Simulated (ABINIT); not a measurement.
# A GW chain in ABINIT: ZrSe2 (P-3m1), part 2 of 3

Wanted: ground state, empty states, screening and self-energy for ZrSe2 (P-3m1).

ABINIT 10.8.3; PBE and many-body steps on it, plane waves. Known limits of the many-body steps: not at the basis limit; exchange with frozen shells missing; mesh may overstate the screening; no spin-orbit coupling; coarse k mesh.

So far. Step 2 (Ground state): The gap is indirect, with the least direct gap 0.83 eV higher.

## Step 3: Bands along the symmetry lines

Level of this step: DFT, PBE, plane waves, norm-conserving pseudopotentials (ABINIT).

Levels along a band path, at the cheap level, show where the edges lie and whether the meshes to come will hold them.

Contents of run.abi:

```
acell 3*1.0 Angstrom
rprim 
  3.765999999623 0.000000000087 0.000000000000
  -1.882999999887 3.261451670282 0.000000000000
  0.000000000000 0.000000000000 6.150000000000
ntypat 2
znucl 40 34
natom 3
typat 1 2 2
xred 
  -0.000000000000 -0.000000000000 0.000000000000
  0.666666666667 0.333333333333 0.741954167904
  0.333333333333 0.666666666667 0.258045832096
pp_dirpath "pseudos"
pseudos "Zr.upf, Se.upf"
ecut 39
iscf -2
irdden 1
kptopt 0
nkpt 75
kpt 
  0.00000000 0.00000000 0.00000000
  0.06250000 0.00000000 0.00000000
  0.12500000 0.00000000 0.00000000
  0.18750000 0.00000000 0.00000000
  0.25000000 0.00000000 0.00000000
  0.31250000 0.00000000 0.00000000
  0.37500000 0.00000000 0.00000000
  0.43750000 0.00000000 0.00000000
  0.50000000 0.00000000 0.00000000
  0.47916667 0.04166667 0.00000000
  0.45833333 0.08333333 0.00000000
  0.43750000 0.12500000 0.00000000
  0.41666666 0.16666666 0.00000000
  0.39583333 0.20833333 0.00000000
  0.37500000 0.25000000 0.00000000
  0.35416666 0.29166666 0.00000000
  0.33333333 0.33333333 0.00000000
  0.29166666 0.29166666 0.00000000
  0.25000000 0.25000000 0.00000000
  0.20833333 0.20833333 0.00000000
  0.16666666 0.16666666 0.00000000
  0.12500000 0.12500000 0.00000000
  0.08333333 0.08333333 0.00000000
  0.04166667 0.04166667 0.00000000
  0.00000000 0.00000000 0.00000000
  0.00000000 0.00000000 0.06250000
  0.00000000 0.00000000 0.12500000
  0.00000000 0.00000000 0.18750000
  0.00000000 0.00000000 0.25000000
  0.00000000 0.00000000 0.31250000
  0.00000000 0.00000000 0.37500000
  0.00000000 0.00000000 0.43750000
  0.00000000 0.00000000 0.50000000
  0.06250000 0.00000000 0.50000000
  0.12500000 0.00000000 0.50000000
  0.18750000 0.00000000 0.50000000
  0.25000000 0.00000000 0.50000000
  0.31250000 0.00000000 0.50000000
  0.37500000 0.00000000 0.50000000
  0.43750000 0.00000000 0.50000000
  0.50000000 0.00000000 0.50000000
  0.47916667 0.04166667 0.50000000
  0.45833333 0.08333333 0.50000000
  0.43750000 0.12500000 0.50000000
  0.41666666 0.16666666 0.50000000
  0.39583333 0.20833333 0.50000000
  0.37500000 0.25000000 0.50000000
  0.35416666 0.29166666 0.50000000
  0.33333333 0.33333333 0.50000000
  0.29166666 0.29166666 0.50000000
  0.25000000 0.25000000 0.50000000
  0.20833333 0.20833333 0.50000000
  0.16666666 0.16666666 0.50000000
  0.12500000 0.12500000 0.50000000
  0.08333333 0.08333333 0.50000000
  0.04166667 0.04166667 0.50000000
  0.00000000 0.00000000 0.50000000
  0.50000000 0.00000000 0.50000000
  0.50000000 0.00000000 0.43750000
  0.50000000 0.00000000 0.37500000
  0.50000000 0.00000000 0.31250000
  0.50000000 0.00000000 0.25000000
  0.50000000 0.00000000 0.18750000
  0.50000000 0.00000000 0.12500000
  0.50000000 0.00000000 0.06250000
  0.50000000 -0.00000000 0.00000000
  0.33333333 0.33333333 0.50000000
  0.33333333 0.33333333 0.43750000
  0.33333333 0.33333333 0.37500000
  0.33333333 0.33333333 0.31250000
  0.33333333 0.33333333 0.25000000
  0.33333333 0.33333333 0.18750000
  0.33333333 0.33333333 0.12500000
  0.33333333 0.33333333 0.06250000
  0.33333333 0.33333333 0.00000000
istwfk *1
nband 29
nbdbuf 2
tolwfr 1e-08
nstep 40
prtwf 0
prtvol 0
indata_prefix "in"
outdata_prefix "out"
tmpdata_prefix "tmp"
```

Launch:

```bash
$ OMP_NUM_THREADS=1 mpirun -n 8 abinit run.abi > log
```

Numbers of over 12 decimals in the logs are rounded to 6 here.

Output:

```text
.Version 10.8.3 of ABINIT. v10.8.2 released Aug 2026.

 Symmetries : space group P-3 m 1 (#164); Bravais hP (primitive hexag.)
[... echo of the input left out ...]
== DATASET  1 ==================================================================
-   mpi_nproc: 8, omp_nthreads: 1 (-1 if OMP is not activated)

--- !DatasetInfo
iteration_state: {dtset: 1, }
dimensions: {natom: 3, nkpt: 75, mband: 29, nsppol: 1, nspinor: 1, nspden: 1, mpw: 5970, }
cutoff_energies: {ecut:  39.0, pawecutdg:  -1.0, }
electrons: {nelect:   4.40000000E+01, charge:   0.00000000E+00, occopt:   1.00000000E+00, tsmear:   1.00000000E-02, }

 Real(R)+Recip(G) space primitive vectors, cartesian coordinates (Bohr,Bohr^-1):
 R(1)=  7.1167086  0.0000000  0.0000000  G(1)=  0.1405144  0.0811260  0.0000000
 R(2)= -3.5583543  6.1632504  0.0000000  G(2)=  0.0000000  0.1622520  0.0000000
 R(3)=  0.0000000  0.0000000 11.6218157  G(3)=  0.0000000  0.0000000  0.0860451
 Unit cell volume ucvol=  5.0975674E+02 bohr^3
 Angles (23,13,12)=  9.00000000E+01  9.00000000E+01  1.20000000E+02 degrees

 getcut: wavevector=  0.0000  0.0000  0.0000  ngfft=  45  45  72
         ecut(hartree)=     39.000   => boxcut(ratio)=   2.19926

--- Pseudopotential description ------------------------------------------------
- Zr Generated using ONCVPSP code by D. R. Hamann
- 40.00000  12.00000  171031                  znucl, zion, pspdat
12 -101130 2 -1 1622                          pspcod,pspxc,lmax,lloc,mmax
     nproj     2     2     2
  pspatm : epsatm=   18.79874225
         --- l  ekb(1:nproj) -->
             0   10.621766    0.898805
             1    5.849837    0.750341
             2    1.531478    0.503023
 pspatm: atomic psp has been read  and splines computed

- Se Generated using ONCVPSP code by D. R. Hamann
- 34.00000  16.00000  171031                  znucl, zion, pspdat
12 -101130 2 -1 1214                          pspcod,pspxc,lmax,lloc,mmax
     nproj     2     2     2
  pspatm : epsatm=   29.53331881
         --- l  ekb(1:nproj) -->
[...]
pspatm: atomic psp has been read  and splines computed

--------------------------------------------------------------------------------

================================================================================
 prteigrs : about to open file out_EIG
 Non-SCF case, kpt    1 (  0.00000  0.00000  0.00000), residuals and eigenvalues=
  6.59E-09  1.34E-09  2.55E-09  1.46E-09  2.39E-09  3.60E-09  5.05E-09  3.41E-09
  7.34E-09  3.21E-09  5.54E-09  6.12E-09  4.56E-09  7.82E-09  7.04E-09  9.75E-09
  7.71E-09  4.70E-09  7.30E-09  8.93E-10  9.00E-09  5.35E-09  4.45E-09  7.33E-09
  5.00E-09  4.95E-09  4.68E-09  6.54E-09  4.34E-09
 -1.6237E+00 -1.5321E+00 -1.5321E+00 -1.5321E+00 -1.5321E+00 -1.5317E+00
 -1.5317E+00 -1.5317E+00 -1.5317E+00 -1.5317E+00 -1.5317E+00 -8.1708E-01
 -8.1279E-01 -8.1279E-01 -2.9275E-01 -2.4557E-01  1.8482E-02  9.9090E-02
[...]
Non-SCF case, kpt   74 (  0.33333  0.33333  0.06250), residuals and eigenvalues=
[...]
Non-SCF case, kpt   75 (  0.33333  0.33333  0.00000), residuals and eigenvalues=
[...]
-8.1770E-01 -8.1512E-01 -2.4703E-01 -2.4703E-01  5.5490E-02  6.2753E-02
  6.2753E-02  1.0868E-01  1.0868E-01  1.3031E-01  2.6136E-01  2.9104E-01
[...]
--- !ResultsGS
iteration_state: {dtset: 1, }
comment   : Summary of ground state results
lattice_vectors:
- [  7.1167086,   0.0000000,   0.0000000, ]
- [ -3.5583543,   6.1632504,   0.0000000, ]
- [  0.0000000,   0.0000000,  11.6218157, ]
lattice_lengths: [   7.11671,    7.11671,   11.62182, ]
lattice_angles: [ 90.000,  90.000, 120.000, ] # degrees, (23, 13, 12)
lattice_volume:   5.0975674E+02
convergence: {deltae:  0.000E+00, res2:  0.000E+00, residm:  9.978E-09, diffor:  0.000E+00, }
etotal    :  -2.93240189E+02
entropy   :   0.00000000E+00
fermie    :   1.97025578E-01
cartesian_stress_tensor: null
pressure_GPa: null
xred      :
- [  0.0000E+00,   0.0000E+00,   0.0000E+00, Zr]
- [  6.6667E-01,   3.3333E-01,   7.4195E-01, Se]
- [  3.3333E-01,   6.6667E-01,   2.5805E-01, Se]
cartesian_forces: null
force_length_stats: {min: null, max: null, mean: null, }

 Integrated electronic density in atomic spheres:
 ------------------------------------------------
 Atom  Sphere_radius  Integrated_density
[...]
================================================================================

 ----iterations are completed or convergence reached----

 Mean square residual over all n,k,spin=   50.242E-10; max=  99.778E-10
 reduced coordinates (array xred) for    3 atoms
[...]
0.666666666667      0.333333333333      0.741954167904
       0.333333333333      0.666666666667      0.258045832096

 cartesian coordinates (angstrom) at end:
    1      0.000000     0.000000     0.000000
    2      1.883000     1.087151     4.563018
    3     -5.033e-11     2.174301     1.586982
 length scales=  1.889726125908  1.889726125908  1.889726125908 bohr
              =  1.000000000000  1.000000000000  1.000000000000 angstroms
 prteigrs : about to open file out_EIG
 Eigenvalues (hartree) for nkpt=  75  k points:
 kpt#   1, nband= 29, wtk=  1.00000, kpt=  0.0000  0.0000  0.0000 (reduced coord)
[...]
kpt#   2, nband= 29, wtk=  1.00000, kpt=  0.0625  0.0000  0.0000 (reduced coord)
[...]
kpt#   3, nband= 29, wtk=  1.00000, kpt=  0.1250  0.0000  0.0000 (reduced coord)
[...]
kpt#  74, nband= 29, wtk=  1.00000, kpt=  0.3333  0.3333  0.0625 (reduced coord)
[...]
0.29014    0.34444    0.34444    0.43052    0.52115
 kpt#  75, nband= 29, wtk=  1.00000, kpt=  0.3333  0.3333  0.0000 (reduced coord)
[...]
-1.53169   -1.53169   -1.53169   -0.81770   -0.81770   -0.81512   -0.24703   -0.24703
   0.05549    0.06275    0.06275    0.10868    0.10868    0.13031    0.26136    0.29104
   0.29104    0.34314    0.34314    0.42904    0.52298

== END DATASET(S) ==============================================================
================================================================================

 -outvars: echo values of variables after computation  --------
            nband          29
             nkpt          75
          spgroup         164
 [... the other variables as echoed above ...]

 Calculation completed.
```

It took 43 s on 8 MPI ranks of Arm Neoverse V1, shared host; peak memory 0.74 GiB; 5.8 min of CPU time.

This step gave:

| Property | Result |
| --- | --- |
| gap | 0.1902 eV |
| k of the valence top | 0, 0, 0 |
| k of the conduction bottom | 0.5, 0, 0.5 |
| least direct gap | 1.017 eV |

The gap is 0.190 eV, as in the run before at this level.

Electronic bands along the path, in eV, zero at the top of the highest filled band:

```tsv
point	band 19	band 20	band 21	band 22	band 23	band 24	band 25	band 26
Γ	-2.67	-0.04	-0.04	0.00	1.02	1.02	1.38	4.12
halfway	-2.78	-2.46	-1.12	-0.77	0.75	2.07	2.18	4.22
M	-2.79	-2.49	-2.30	-1.40	0.41	2.54	2.92	4.71
halfway	-2.63	-2.51	-2.49	-1.90	1.29	2.50	2.69	4.12
K	-3.65	-2.40	-2.40	-1.82	1.75	2.56	2.56	3.98
halfway	-3.14	-2.40	-1.89	-0.84	1.16	1.92	2.54	3.60
Γ	-2.67	-0.04	-0.04	0.00	1.02	1.02	1.38	4.12
halfway	-2.64	-1.12	-0.14	-0.14	1.00	1.00	1.72	4.35
A	-2.61	-2.29	-0.25	-0.25	0.99	0.99	1.84	4.58
halfway	-2.50	-2.31	-1.15	-1.08	0.72	2.16	2.61	3.65
L	-2.71	-2.65	-1.01	-1.01	0.19	2.53	2.90	4.31
halfway	-2.70	-2.64	-1.98	-1.42	0.93	2.45	2.59	4.12
H	-3.39	-2.54	-2.09	-2.09	1.80	2.07	2.07	4.88
halfway	-2.55	-2.03	-1.91	-1.13	1.39	1.56	2.84	3.83
A	-2.61	-2.29	-0.25	-0.25	0.99	0.99	1.84	4.58
jump to L	-2.71	-2.65	-1.01	-1.01	0.19	2.53	2.90	4.31
halfway	-2.64	-2.61	-1.63	-1.19	0.35	2.53	2.91	4.62
M	-2.79	-2.49	-2.30	-1.40	0.41	2.54	2.92	4.71
jump to H	-3.39	-2.54	-2.09	-2.09	1.80	2.07	2.07	4.88
halfway	-3.67	-2.24	-2.24	-2.13	1.78	2.29	2.29	4.42
K	-3.65	-2.40	-2.40	-1.82	1.75	2.56	2.56	3.98
```

## Step 4: Empty states on the mesh, 3×3×2 mesh, 227 bands

The sums over transitions need many empty states on a uniform mesh; this step solves for them.

Contents of run.abi:

```
acell 3*1.0 Angstrom
rprim 
  3.765999999623 0.000000000087 0.000000000000
  -1.882999999887 3.261451670282 0.000000000000
  0.000000000000 0.000000000000 6.150000000000
ntypat 2
znucl 40 34
natom 3
typat 1 2 2
xred 
  -0.000000000000 -0.000000000000 0.000000000000
  0.666666666667 0.333333333333 0.741954167904
  0.333333333333 0.666666666667 0.258045832096
pp_dirpath "pseudos"
pseudos "Zr.upf, Se.upf"
ecut 39
ngkpt 3 3 2
nshiftk 1
shiftk 0 0 0
kptopt 1
chksymbreak 0
irdden 1
istwfk *1
nband 227
prtvol 0
optdriver 6
gwr_task "HDIAGO"
paral_kgb 0
occopt 1
indata_prefix "in"
outdata_prefix "out"
tmpdata_prefix "tmp"
```

Output:

```text
[banner, memory and clock lines left out]
.Version 10.8.3 of ABINIT. v10.8.2 released Aug 2026.

 Symmetries : space group P-3 m 1 (#164); Bravais hP (primitive hexag.)
[... echo of the input left out ...]
== DATASET  1 ==================================================================
-   mpi_nproc: 8, omp_nthreads: 1 (-1 if OMP is not activated)

--- !DatasetInfo
iteration_state: {dtset: 1, }
dimensions: {natom: 3, nkpt: 6, mband: 227, nsppol: 1, nspinor: 1, nspden: 1, mpw: 5958, }
cutoff_energies: {ecut:  39.0, pawecutdg:  -1.0, }
electrons: {nelect:   4.40000000E+01, charge:   0.00000000E+00, occopt:   1.00000000E+00, tsmear:   1.00000000E-02, }

.Using double precision arithmetic; gwpc =  8

- Reading GS density from: in_DEN

--- Pseudopotential description ------------------------------------------------
- Zr Generated using ONCVPSP code by D. R. Hamann
- 40.00000  12.00000  171031                  znucl, zion, pspdat
12 -101130 2 -1 1622                          pspcod,pspxc,lmax,lloc,mmax
     nproj     2     2     2
  pspatm : epsatm=   18.79874225
         --- l  ekb(1:nproj) -->
             0   10.621766    0.898805
             1    5.849837    0.750341
             2    1.531478    0.503023
 pspatm: atomic psp has been read  and splines computed

- Se Generated using ONCVPSP code by D. R. Hamann
- 34.00000  16.00000  171031                  znucl, zion, pspdat
12 -101130 2 -1 1214                          pspcod,pspxc,lmax,lloc,mmax
     nproj     2     2     2
  pspatm : epsatm=   29.53331881
         --- l  ekb(1:nproj) -->
             0    8.980642    1.012006
             1    6.803691    1.279695
             2   -9.256960   -3.748206
 pspatm: atomic psp has been read  and splines computed

   3.42607671E+03                                ecore*ucvol(ha*bohr**3)

 Total charge density [el/Bohr^3]
)     Maximum=    2.4458E+00  at reduced coord.    0.7556    0.3778    0.7083
)     Minimum=    1.6386E-03  at reduced coord.    0.0000    0.0000    0.5000
   Integrated=    4.4000E+01

 === KS gaps after direct diagonalization ===
 Indirect band gap semiconductor
 Fundamental gap:     0.472 (eV)
   VBM:     5.361 (eV) at k: [ 0.0000E+00,  0.0000E+00,  0.0000E+00]
   CBM:     5.833 (eV) at k: [ 3.3333E-01,  0.0000E+00,  5.0000E-01]
 Direct gap:         1.017 (eV) at k: [ 0.0000E+00,  0.0000E+00,  0.0000E+00]

== END DATASET(S) ==============================================================

 -outvars: echo values of variables after computation  --------
           etotal      0.0000000000E+00
            nband         227
             nkpt           6
          spgroup         164
 [... the other variables as echoed above ...]

 Calculation completed.
```

The job ended after 2.3 min (8 MPI ranks; peak memory 14 GiB).

This step gave:

```
gap                                                           : 0.4718 eV
k of the valence top                                          : 0, 0, 0
k of the conduction bottom                                    : 0.3333, 0, 0.5
least direct gap                                              : 1.017 eV
k points computed                                             : 6
lowest point of the top converged band, above the valence top : 98.2936 eV
```

On this mesh the gap is 0.472 eV. The earlier step found 0.190 eV, so this mesh misses an edge.

## Step 5: Screening, 3×3×2 mesh, 219 bands, screening to 163.3 eV

The RPA dielectric matrix is built and inverted for each q.

This step: RPA screening on PBE, plane waves, norm-conserving pseudopotentials.

Edit run.abi of step 4 so:

```diff
@@ -21,10 +21,11 @@
 chksymbreak 0
-irdden 1
 istwfk *1
-nband 227
-prtvol 0
-optdriver 6
-gwr_task "HDIAGO"
-paral_kgb 0
 occopt 1
+irdwfk 1
+optdriver 3
+nband 219
+ecuteps 6
+inclvkb 2
+awtr 1
+symchi 1
 indata_prefix "in"
```

Output:

```text
.Version 10.8.3 of ABINIT. v10.8.2 released Aug 2026.

 Symmetries : space group P-3 m 1 (#164); Bravais hP (primitive hexag.)
[... echo of the input left out ...]
== DATASET  1 ==================================================================
-   mpi_nproc: 8, omp_nthreads: 1 (-1 if OMP is not activated)

--- !DatasetInfo
iteration_state: {dtset: 1, }
dimensions: {natom: 3, nkpt: 6, mband: 219, nsppol: 1, nspinor: 1, nspden: 1, mpw: 5958, }
cutoff_energies: {ecut:  39.0, pawecutdg:  -1.0, }
electrons: {nelect:   4.40000000E+01, charge:   0.00000000E+00, occopt:   1.00000000E+00, tsmear:   1.00000000E-02, }

 SCREENING: Calculation of the susceptibility and dielectric matrices

 Based on a program developped by R.W. Godby, V. Olevano, G. Onida, and L. Reining.
 Incorporated in ABINIT by V. Olevano, G.-M. Rignanese, and M. Torrent.
.Using double precision arithmetic ; gwpc =  8

[... cell and pseudopotentials left out ...]
--------------------------------------------------------------------------------

 ==== K-mesh for the wavefunctions ====
 Number of points in the irreducible wedge :     6
[... list of points left out ...]
 Together with 12 symmetry operations and time-reversal symmetry
 yields    18 points in the full Brillouin Zone.

 ==== Q-mesh for the screening function ====
 Number of points in the irreducible wedge :     6
[... list of points left out ...]
 Together with 12 symmetry operations and time-reversal symmetry
 yields    18 points in the full Brillouin Zone.

 setmesh: FFT mesh size selected  =    25x   25x   45
          total number of points  =        28125

 vcoul_init : cutoff-mode = AUXILIARY_FUNCTION
 q-points for optical limit:   1
     1)      0.000010    0.000020    0.000030

- screening: taking advantage of time-reversal symmetry
- Maximum band index for partially occupied states nbvw = 22
- Remaining bands to be divided among processors   nbcw = 197
- Number of bands treated by each node ~24

 Number of electrons calculated from density =   44.0000; Expected =   44.0000
 average of density, n =  0.086316
 r_s =    1.4037
 omega_plasma =   28.3400 [eV]

 calculating chi0 at frequencies [eV] :
  1    0.000000E+00    0.000000E+00
  2    0.000000E+00    2.834004E+01

--------------------------------------------------------------------------------
  q-point number  1        q = ( 0.000000, 0.000000, 0.000000) [r.l.u.]
--------------------------------------------------------------------------------
[... chi0 elements left out ...]
 For q-point:  0.000010 0.000020 0.000030
  dielectric constant =  33.1683
  dielectric constant without local fields =  38.2726

  Average fulfillment of the sum rule on Im[epsilon] for q-point    1 :     75.49  [%]
[... wings left out ...]
  q-point number  2        q = ( 0.333333, 0.000000, 0.000000) [r.l.u.]
--------------------------------------------------------------------------------
[... chi0 elements left out ...]
  Average fulfillment of the sum rule on Im[epsilon] for q-point    2 :     79.52  [%]

 [... 4 further q-points ...]
```

Run time: 37 s. Hardware: 8 MPI ranks; peak memory 1.9 GiB; 4.9 min of CPU time.

This step gave:

```
ε∞ with local fields, on this mesh, along the program's q direction : 33.17
the same without local fields                                       : 38.27
plasma frequency                                                    : 28.34 eV
plane waves in the screening matrix                                 : 373
```

Local fields lower ε∞ by 13 %. On a Γ-centred mesh this coarse the value itself is usually too large, while a short band sum pulls it down.

(Continued in part 3 of 3.)

[Paths, hosts, dates, memory and timing lines, banners, echoed tables and standing remarks are left out of the program output.]

[Logs are printed without paths, hosts, clocks, repeated set-up lines and the standing remarks that a program may print on its own settings, such as how far it seeks lower states.]

[Runs of the session that timed out or met a known fault of the program may be left out.]

[Hosts, paths, dates, database ids (printed as entryN), source tags and the programs' standing remarks are cut or masked in the printed files.]

[G0W0 gaps are taken among the corrected bands and points alone; a level outside them can change the order at an edge.]

[Where the unnamed code stands beside ABINIT at settings called matched, ABINIT's density can come from a denser mesh and the files from another edition; pairs whose starting gaps differed by over 0.03 eV were left out, so agreement reads better than it is.]
